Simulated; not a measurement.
# Force difference against the radius of support functions in I-43d (COD entry) Si3N4, size series (28 atoms)

The cell holds 28 atoms: 12 Si and 16 N. Cell: a = 6.475 Å, b = 6.475 Å, c = 6.475 Å, α = 90.0°, β = 90.0°, γ = 90.0°. It derives from Si3N4 (I-43d, COD entry), repeated 1×1×1. I-43d (COD entry) Si3N4 (cell 6.475, 6.475, 6.475, 90, 90, 90), 1 x 1 x 1 conventional cells; every coordinate displaced by a Gaussian of 0.03 Å.

Calculated with an electronic-structure code: Kohn-Sham DFT, PBE, PAW (set soft_2), localised support functions (medium), with the radius typed; the reference is Kohn-Sham DFT, PBE, PAW (set soft_2), plane waves, cutoff 420 eV, k-mesh 2×2×2, fixed occupations, with an r.m.s. force component of 0.960 eV/Å.

```
radius (Å)  r.m.s. force difference (meV/Å)  time
      3.28                            0.583  39 s
      3.52                                ?     ?
      3.73                            0.264  49 s
      4.06                            0.236  61 s
      4.57                            0.233  90 s
```

**Question.** Fit a power law of the radius to the rows given and interpolate to the withheld row.

**Working.**

A power law y = A x^b is a line in u = ln x and v = ln y.

```
u = ln x   v = ln y
 1.18784  -0.539568
 1.31641   -1.33181
 1.40118   -1.44392
 1.51951   -1.45672
```

With n = 4: mean u = 1.35624, mean v = -1.19300, Σ(u − ū)² = 0.058622, Σ(u − ū)(v − v̄) = -0.15884. Slope b = -0.15884 / 0.058622 = -2.7096; intercept a = v̄ − b ū = 2.4819.

At the withheld row u = 1.258, v = a + b u = -0.9281, and y = exp(v).

Prediction at 3.52: 0.3953 meV/Å. The run gave 0.353 meV/Å, so the fit is high by 0.042 meV/Å (12 % of the value).

The fitted exponent is -2.7. Between neighbouring rows, the withheld one included, the exponents are -7.1, -5.0, -1.3 and -0.11, so one power law doesn't hold over the range: the values level off at a floor. Among the rows given, the largest relative miss of the fit is at 3.73, by 0.074 meV/Å (28 %).

Limits: The difference holds the reference's own basis error, which sets a floor under it.

Wall times in the study that this comes from, which may hold more runs than are used here (Si3N4, 28 atoms, k-mesh 2×2×2, cutoff 420 eV), all on 4 threads of Arm Neoverse V2, shared host:

| run | level | runs | wall time |
| --- | --- | --- | --- |
| SCF and DOS | PBE | 1 | 6.9 s |
| SCF | PBE, medium-accuracy support functions | 5 | 39 to 90 s each |

[Logs are printed without paths, hosts, clocks, repeated set-up lines and the standing remarks that a program may print on its own settings, such as how far it seeks lower states.]

[Hosts, paths, dates, database ids (printed as entryN), source tags and the programs' standing remarks are cut or masked in the printed files.]
